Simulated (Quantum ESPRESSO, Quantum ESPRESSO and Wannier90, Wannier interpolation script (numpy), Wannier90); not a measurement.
# Si2Mo: spin Hall conductivity from Wannier functions

How well does Si2Mo turn a charge current into a spin current?

Method: PBE, plane waves, spinors with spin–orbit coupling; Wannier interpolation, in Quantum ESPRESSO and Wannier90.

The database entry behind the starting cell is an old determination (1927), so it need not match the best structure at ambient conditions.

### 1. Set-up

Symmetry: I4/mmm, No. 139, tetragonal system. The conventional cell has a = 3.200 Å, b = 3.200 Å, c = 7.861 Å, α = 90.00°, β = 90.00°, γ = 90.00°. Nearest to Si lie 5 Si at 2.61 to 2.63 Å and 5 Mo at 2.62 Å. Nearest to Mo lie 10 Si at 2.62 Å. Farther neighbours are not listed.

The cell is taken from the Crystallography Open Database. 

### 2. The state with spin–orbit coupling

A spin Hall current needs spin–orbit coupling here, so the states are spinors from the start. The run fixes the density and the energy scale for the windows of the Wannier step.

scf.in reads:

```
&control
  calculation = 'scf', prefix = 'w', outdir = './tmp', pseudo_dir = './pseudo'
/
&system
  ibrav = 0, nat = 3, ntyp = 2
  ecutwfc = 68
  occupations = 'smearing', smearing = 'fd', degauss = 0.003675
  nbnd = 45
  noncolin = .true., lspinorb = .true.
/
&electrons
  conv_thr = 1e-09, mixing_beta = 0.4, mixing_mode = 'plain', electron_maxstep = 100
/
CELL_PARAMETERS angstrom
 -1.60000000 1.60000000 3.93050000
 1.60000000 -1.60000000 3.93050000
 1.60000000 1.60000000 -3.93050000
ATOMIC_SPECIES
 Si 1.0 Si.upf
 Mo 1.0 Mo.upf
ATOMIC_POSITIONS crystal
 Si 0.33300000 0.33300000 0.00000000
 Si 0.66700000 0.66700000 0.00000000
 Mo 0.00000000 0.00000000 0.00000000
K_POINTS automatic
 9 9 9 0 0 0
```

Started as:

```bash
$ OMP_NUM_THREADS=1 mpirun -n 4 pw.x -nk 4 -in scf.in > scf.out
```

The log of the run:

```text
[excerpt: banner, timings and solver notes left out]
Program PWSCF v.7.5 starts
     bravais-lattice index     =            0
     lattice parameter (alat)  =       8.5705  a.u.
     unit-cell volume          =     271.6091 (a.u.)^3
     number of atoms/cell      =            3
     number of atomic types    =            2
     number of electrons       =        22.00
     number of Kohn-Sham states=           45
     kinetic-energy cutoff     =      68.0000  Ry
     charge density cutoff     =     272.0000  Ry
     scf convergence threshold =      1.0E-09
     mixing beta               =       0.4000
     number of iterations used =            8  plain     mixing
     Exchange-correlation= PBE
                           (   1   4   3   4   0   0   0)
     Non magnetic calculation with spin-orbit
     celldm(1)=   8.570451  celldm(2)=   0.000000  celldm(3)=   0.000000
     celldm(4)=   0.000000  celldm(5)=   0.000000  celldm(6)=   0.000000
     crystal axes: (cart. coord. in units of alat)
               a(1) = (  -0.352789   0.352789   0.866649 )
               a(2) = (   0.352789  -0.352789   0.866649 )
               a(3) = (   0.352789   0.352789  -0.866649 )
     reciprocal axes: (cart. coord. in units 2 pi/alat)
               b(1) = ( -0.000000  1.417277  0.576935 )
               b(2) = (  1.417277 -0.000000  0.576935 )
               b(3) = (  1.417277  1.417277  0.000000 )
     PseudoPot. # 1 for Si read from file:
     ./pseudo/Si.upf
     Pseudo is Norm-conserving + core correction, Zval =  4.0
     Generated using ONCVPSP code by D. R. Hamann
     PseudoPot. # 2 for Mo read from file:
     ./pseudo/Mo.upf
     Pseudo is Norm-conserving + core correction, Zval = 14.0
     Generated using ONCVPSP code by D. R. Hamann
     atomic species   valence    mass     pseudopotential
     Si                4.00     1.00000     Si( 1.00)
     Mo               14.00     1.00000     Mo( 1.00)
     16 Sym. Ops., with inversion, found
   Cartesian axes
     site n.     atom                  positions (alat units)
         1        Si     tau(   1) = (  -0.0000000  -0.0000000   0.5771879  )
         2        Si     tau(   2) = (   0.0000000   0.0000000   1.1561091  )
         3        Mo     tau(   3) = (   0.0000000   0.0000000   0.0000000  )
     number of k points=    75  Fermi-Dirac smearing, width (Ry)=  0.0037
                       cart. coord. in units 2pi/alat
        k(    1) = (   0.0000000   0.0000000   0.0000000), wk =   0.0013717
[... cut ...]
    28.7035  28.7035  28.7503  28.7503  30.1223
          k = 0.1575 1.1023-0.0000 (  2572 PWs)   bands (ev):
   -44.6063 -44.6063 -20.4599 -20.4599 -18.0201 -18.0201 -17.9556 -17.9556
     5.1112   5.1112   6.9970   6.9970  11.0303  11.0303  12.8872  12.8872
    14.4540  14.4540  14.5813  14.5813  15.5172  15.5172  16.1682  16.1682
    17.5928  17.5928  21.0952  21.0952  21.1158  21.1158  22.2544  22.2544
    23.0291  23.0291  24.3673  24.3673  25.0019  25.0019  26.3822  26.3822
    28.3541  28.3541  28.5167  28.5167  29.5836
          k =-0.0000-0.0000 0.5128 (  2552 PWs)   bands (ev):
   -44.6158 -44.6158 -20.4315 -20.4315 -17.9976 -17.9976 -17.9037 -17.9037
     4.3250   4.3250   6.2585   6.2585  12.6104  12.6104  13.8304  13.8304
    15.0813  15.0813  15.1603  15.1603  15.9536  15.9536  16.0451  16.0451
    16.6536  16.6536  20.1229  20.1229  21.7762  21.7762  21.8594  21.8594
    24.6300  24.6300  24.7718  24.7718  24.8427  24.8427  25.8916  25.8916
    26.2082  26.2082  26.2743  26.2743  27.7796
          k = 0.0000 1.2598 0.0000 (  2562 PWs)   bands (ev):
   -44.6137 -44.6137 -20.4380 -20.4380 -18.0015 -18.0015 -17.9172 -17.9172
     4.5832   4.5832   6.3008   6.3008  12.2572  12.2572  13.5030  13.5030
    15.1281  15.1281  15.2219  15.2219  15.5741  15.5741  15.7269  15.7269
    17.0689  17.0689  21.0712  21.0712  21.5703  21.5703  22.0370  22.0370
    23.5438  23.5438  24.4625  24.4625  24.7049  24.7049  25.7272  25.7272
    26.6680  26.6680  26.9789  26.9789  28.9279
     the Fermi energy is    16.0377 ev
!    total energy              =    -157.57950060 Ry
     estimated scf accuracy    <          7.2E-10 Ry
     smearing contrib. (-TS)   =      -0.00020944 Ry
     internal energy E=F+TS    =    -157.57929116 Ry
     The total energy is F=E-TS. E is the sum of the following terms:
     one-electron contribution =     -34.90844388 Ry
     hartree contribution      =      30.00708775 Ry
     xc contribution           =     -27.17737411 Ry
     ewald contribution        =    -125.50056092 Ry
     convergence has been achieved in   9 iterations
     XML data file, charge density, pseudopotentials, collected wavefunctions
     Called by init_run:
     Called by electrons:
     Called by c_bands:
     Called by *egterg:
     Called by h_psi:
                                        0.00s GPU  (     727 calls)
     General routines
     Parallel routines
=------------------------------------------------------------------------------=
   JOB DONE.
=------------------------------------------------------------------------------=
=------------------------------------------------------------------------------=
   JOB DONE.
=------------------------------------------------------------------------------=
```

It took 1.9 min on 4 MPI ranks of Intel Xeon Platinum 8259CL at 2.50GHz (Skylake/Cascade Lake), shared host.

Read from the output:

| Quantity | Value |
| --- | --- |
| Fermi energy | 16.04 eV |

The run, held to time reversal, converged; its Fermi energy lies at 16.04 eV on this program's zero.

### 3. Reference path

A path that lies mostly off the mesh serves as the test of the interpolation.

bands.in reads:

```
&control
  calculation = 'bands', prefix = 'w', outdir = './tmp', pseudo_dir = './pseudo', verbosity = 'low'
/
&system
  ibrav = 0, nat = 3, ntyp = 2
  ecutwfc = 68
  occupations = 'smearing', smearing = 'fd', degauss = 0.003675
  nbnd = 45
  noncolin = .true., lspinorb = .true.
/
&electrons
  conv_thr = 1e-09, mixing_beta = 0.4, mixing_mode = 'plain', electron_maxstep = 100, diago_full_acc = .true.
/
CELL_PARAMETERS angstrom
 -1.60000000 1.60000000 3.93050000
 1.60000000 -1.60000000 3.93050000
 1.60000000 1.60000000 -3.93050000
ATOMIC_SPECIES
 Si 1.0 Si.upf
 Mo 1.0 Mo.upf
ATOMIC_POSITIONS crystal
 Si 0.33300000 0.33300000 0.00000000
 Si 0.66700000 0.66700000 0.00000000
 Mo 0.00000000 0.00000000 0.00000000
K_POINTS crystal_b
6
 0.00000000 0.00000000 0.00000000 10
 -0.00000000 0.00000000 0.50000000 10
 0.25000000 0.25000000 0.25000000 10
 -0.00000000 0.50000000 0.00000000 10
 0.00000000 0.00000000 0.00000000 10
 0.50000000 0.50000000 -0.50000000 10
```

Started as:

```bash
$ OMP_NUM_THREADS=1 mpirun -n 4 pw.x -nk 4 -in bands.in > bands.out
```

The log of the run:

```text
[excerpt: banner, timings and solver notes left out]
[banner, memory and clock lines left out]
     bravais-lattice index     =            0
     lattice parameter (alat)  =       8.5705  a.u.
     unit-cell volume          =     271.6091 (a.u.)^3
     number of atoms/cell      =            3
     number of atomic types    =            2
     number of electrons       =        22.00
     number of Kohn-Sham states=           45
     kinetic-energy cutoff     =      68.0000  Ry
     charge density cutoff     =     272.0000  Ry
     Exchange-correlation= PBE
[...]
k = 0.0000 0.0000 0.5769 (  2548 PWs)   bands (ev):
   -44.6156 -44.6156 -20.4315 -20.4315 -17.9980 -17.9980 -17.9035 -17.9035
     4.4518   4.4518   6.0991   6.0991  12.5980  12.5980  13.8086  13.8086
    15.4777  15.4777  15.5214  15.5214  15.5524  15.5524  15.6177  15.6177
    16.6572  16.6572  20.7303  20.7303  21.2415  21.2415  22.0035  22.0035
    24.5247  24.5247  25.1850  25.1850  25.2486  25.2486  25.7170  25.7170
    25.7502  25.7502  25.8238  25.8238  27.7389
     XML data file, pseudopotentials, collected wavefunctions
                                        0.00s GPU  (     795 calls)
                                        0.00s GPU  (     795 calls)
```

It took 80 s on 4 MPI ranks; 5.3 min of CPU time.

### 4. Non-self-consistent run

This interface needs every point of a uniform mesh, without symmetry, and many empty states for the outer window.

nscf.in reads:

```
&control
  calculation = 'nscf', prefix = 'w', outdir = './tmp', pseudo_dir = './pseudo', verbosity = 'low'
/
&system
  ibrav = 0, nat = 3, ntyp = 2
  ecutwfc = 68
  occupations = 'smearing', smearing = 'fd', degauss = 0.003675
  nbnd = 78
  noncolin = .true., lspinorb = .true.
  nosym = .true., noinv = .true.
/
&electrons
  conv_thr = 1e-09, mixing_beta = 0.4, mixing_mode = 'plain', electron_maxstep = 100, diago_full_acc = .true.
/
CELL_PARAMETERS angstrom
 -1.60000000 1.60000000 3.93050000
 1.60000000 -1.60000000 3.93050000
 1.60000000 1.60000000 -3.93050000
ATOMIC_SPECIES
 Si 1.0 Si.upf
 Mo 1.0 Mo.upf
ATOMIC_POSITIONS crystal
 Si 0.33300000 0.33300000 0.00000000
 Si 0.66700000 0.66700000 0.00000000
 Mo 0.00000000 0.00000000 0.00000000
K_POINTS crystal
216
 0.0000000000 0.0000000000 0.0000000000 0.00462963
 0.0000000000 0.0000000000 0.1666666667 0.00462963
 0.0000000000 0.0000000000 0.3333333333 0.00462963
 ... (the rest of the uniform mesh)
```

Started as:

```bash
$ OMP_NUM_THREADS=1 mpirun -n 4 pw.x -nk 4 -in nscf.in > nscf.out
```

The log of the run:

```text
[excerpt: banner, timings and solver notes left out]
[banner, memory and clock lines left out]
     bravais-lattice index     =            0
     lattice parameter (alat)  =       8.5705  a.u.
     unit-cell volume          =     271.6091 (a.u.)^3
     number of atoms/cell      =            3
     number of atomic types    =            2
     number of electrons       =        22.00
     number of Kohn-Sham states=           78
     kinetic-energy cutoff     =      68.0000  Ry
     charge density cutoff     =     272.0000  Ry
[...]
Dense  grid:    20575 G-vectors     FFT dimensions: (  45,  45,  45)
     The potential is recalculated from file :
     ./tmp/w.save/charge-density
     Starting wfcs are   36 randomized atomic wfcs +   42 random wfcs
     Band Structure Calculation
     End of band structure calculation
     Number of k-points >= 100: set verbosity='high' to print the bands.
     the Fermi energy is    16.0861 ev
     (compare with:    16.0377 eV, computed in scf)
     XML data file, pseudopotentials, collected wavefunctions
                                        0.00s GPU  (    2558 calls)
                                        0.00s GPU  (    2558 calls)
```

Wall time 10 min (4 MPI ranks).

### 5. The interface to Wannier90

Overlaps between neighbouring points give spreads and the position operator; the spin matrices serve the spin current.

pw2wan.in reads:

```
&inputpp
  outdir = './tmp', prefix = 'w', seedname = 'w'
  write_mmn = .true., write_amn = .true., write_spn = .true., spn_formatted = .true.
/
```

Started as:

```bash
$ OMP_NUM_THREADS=1 mpirun -n 4 pw2wannier90.x -in pw2wan.in > pw2wannier90.out
```

The log of the run:

```text
[excerpt: banner, timings and solver notes left out]
[banner, memory and clock lines left out]
     Reading nscf_save data
     ./tmp/w.save/
     IMPORTANT: XC functional enforced from input :
     Exchange-correlation= PBE
                           (   1   4   3   4   0   0   0)
     Any further DFT definition will be discarded
     Please, verify this is what you really want
     Reading collected, re-writing distributed wavefunctions
      Spin CASE ( non-collinear )
  Wannier mode is: standalone
  -----------------
  *** Reading nnkp
  -----------------
[...]
-0.000000   -0.000000    0.577188  1  1  1    1.000000
[... cut ...]
  *** Compute  A projections
  Number of local k points =      216
  AMN calculated
  ---------------
  *** Compute  M
  ---------------
  Number of local k points =      216
  MMN calculated
  ------------------
  *** Compute  Spin
  ------------------
  Number of local k points =      216
  SPIN calculated
  *** Orbital terms are not computed
  *** SHC terms are not computed
  ----------------
  *** Write bands
  ----------------
  *** Plot info is not printed
  *** Parity info is not printed
  ------------
  *** Stop pp
  ------------
     Internal routines:
     Internal routines:
```

Wall time 2.1 min (4 MPI ranks); 8.6 min of CPU time.

### 6. Wannier90

The subspace is chosen for smoothness across the zone with the frozen states kept; with no localisation steps the functions are the projections of the trial orbitals on that subspace.

w.win reads:

```
num_wann = 34
num_bands = 70
exclude_bands = 1-8
dis_win_max = 46.07
dis_froz_max = 19.04
dis_num_iter = 100
dis_conv_tol = 1e-7
dis_mix_ratio = 0.8
num_iter = 0
conv_tol = 1e-6
conv_window = 4
num_print_cycles = 50
guiding_centres = true
spinors = true
spn_formatted = true
write_u_matrices = true
begin projections
f=0.333000,0.333000,0.000000:s;p
f=0.667000,0.667000,0.000000:s;p
f=0.000000,0.000000,0.000000:s;p;d
end projections
begin unit_cell_cart
ang
 -1.60000000 1.60000000 3.93050000
 1.60000000 -1.60000000 3.93050000
 1.60000000 1.60000000 -3.93050000
end unit_cell_cart
begin atoms_frac
Si 0.33300000 0.33300000 0.00000000
Si 0.66700000 0.66700000 0.00000000
Mo 0.00000000 0.00000000 0.00000000
end atoms_frac
mp_grid = 6 6 6
begin kpoints
 0.0000000000 0.0000000000 0.0000000000
 0.0000000000 0.0000000000 0.1666666667
 0.0000000000 0.0000000000 0.3333333333
 ... (the rest of the uniform mesh)
end kpoints
```

Started as:

```bash
$ OMP_NUM_THREADS=1 mpirun -n 4 wannier90.x w > wannier90.out
```

The log of the run:

```text
[excerpt: banners, tables of k-points and intermediate centres left out]
                                    SYSTEM
                                    ------
                              Lattice Vectors (Ang)
                    a_1    -1.600000   1.600000   3.930500
                    a_2     1.600000  -1.600000   3.930500
                    a_3     1.600000   1.600000  -3.930500
                   Unit Cell Volume:      40.24832  (Ang^3)
                        Reciprocal-Space Vectors (Ang^-1)
                    b_1     0.000000   1.963495   0.799286
                    b_2     1.963495   0.000000   0.799286
                    b_3     1.963495   1.963495  -0.000000
 *----------------------------------------------------------------------------*
 |   Site       Fractional Coordinate          Cartesian Coordinate (Ang)     |
 +----------------------------------------------------------------------------+
 | si   1   0.33300   0.33300  -0.00000   |    0.00000  -0.00000   2.61771    |
 | si   2   0.66700   0.66700  -0.00000   |   -0.00000   0.00000   5.24329    |
 | mo   1   0.00000   0.00000   0.00000   |    0.00000   0.00000   0.00000    |
 *----------------------------------------------------------------------------*
                                ------------
[... cut ...]
  WF centre and spread   16  ( -0.000000, -0.000000,  5.471108 )     1.41498152
  WF centre and spread   17  (  0.000000,  0.000000,  0.000000 )     3.39336752
  WF centre and spread   18  ( -0.000000, -0.000000,  0.000000 )     3.39336752
  WF centre and spread   19  (  0.000000,  0.000000, -0.000000 )     3.52986034
  WF centre and spread   20  ( -0.000000,  0.000000, -0.000000 )     3.52986034
  WF centre and spread   21  ( -0.000000,  0.000000,  0.000000 )     3.44299709
  WF centre and spread   22  (  0.000000,  0.000000, -0.000000 )     3.44299709
  WF centre and spread   23  ( -0.000000, -0.000000,  0.000000 )     3.44299709
  WF centre and spread   24  ( -0.000000, -0.000000, -0.000000 )     3.44299709
  WF centre and spread   25  (  0.000000,  0.000000, -0.000000 )     1.43338867
  WF centre and spread   26  ( -0.000000,  0.000000, -0.000000 )     1.43338867
  WF centre and spread   27  ( -0.000000,  0.000000,  0.000000 )     1.47252983
  WF centre and spread   28  (  0.000000,  0.000000,  0.000000 )     1.47252983
  WF centre and spread   29  (  0.000000, -0.000000, -0.000000 )     1.47252983
  WF centre and spread   30  ( -0.000000, -0.000000,  0.000000 )     1.47252983
  WF centre and spread   31  (  0.000000,  0.000000, -0.000000 )     1.23758115
  WF centre and spread   32  (  0.000000,  0.000000, -0.000000 )     1.23758115
  WF centre and spread   33  (  0.000000, -0.000000,  0.000000 )     1.47309577
  WF centre and spread   34  (  0.000000, -0.000000,  0.000000 )     1.47309577
  Sum of centres and spreads ( -0.000000,  0.000000, 62.888000 )    63.82266803
         Spreads (Ang^2)       Omega I      =    33.692847159
        ================       Omega D      =     0.006404325
                               Omega OD     =    30.123416432
    Final Spread (Ang^2)       Omega Total  =    63.822667916
 Writing checkpoint file w.chk... done
 *---------------------------------------------------------------------------*
 |                               PLOTTING                                    |
 *---------------------------------------------------------------------------*
 *===========================================================================*
 *===========================================================================*
 All done: wannier90 exiting
```

Wannier90's subspace iteration was stopped at its cap, which is common practice; the check of the interpolation is the first test of the model.

This step gave:

* gauge-invariant spread: 33.69 Å²
* diagonal spread: 0.006404 Å²
* off-diagonal spread: 30.12 Å²
* total spread: 63.82 Å²

(Part 1 of 2 ends here.)

[Logs and program files are shortened in this print: banners, set-up blocks, solver, clock and traceback lines can be left out without a mark of their own.]

[Logs are printed without paths, hosts, clocks, repeated set-up lines and the standing remarks that a program may print on its own settings, such as how far it seeks lower states.]

[Hosts, paths, dates, database ids (printed as entryN), source tags and the programs' standing remarks are cut or masked in the printed files.]

[Where a cell is said to come from a database of computed structures, the database is the Materials Project.]

[Lattice constants of own cells that a recipe calls measured were typed without a cited source.]
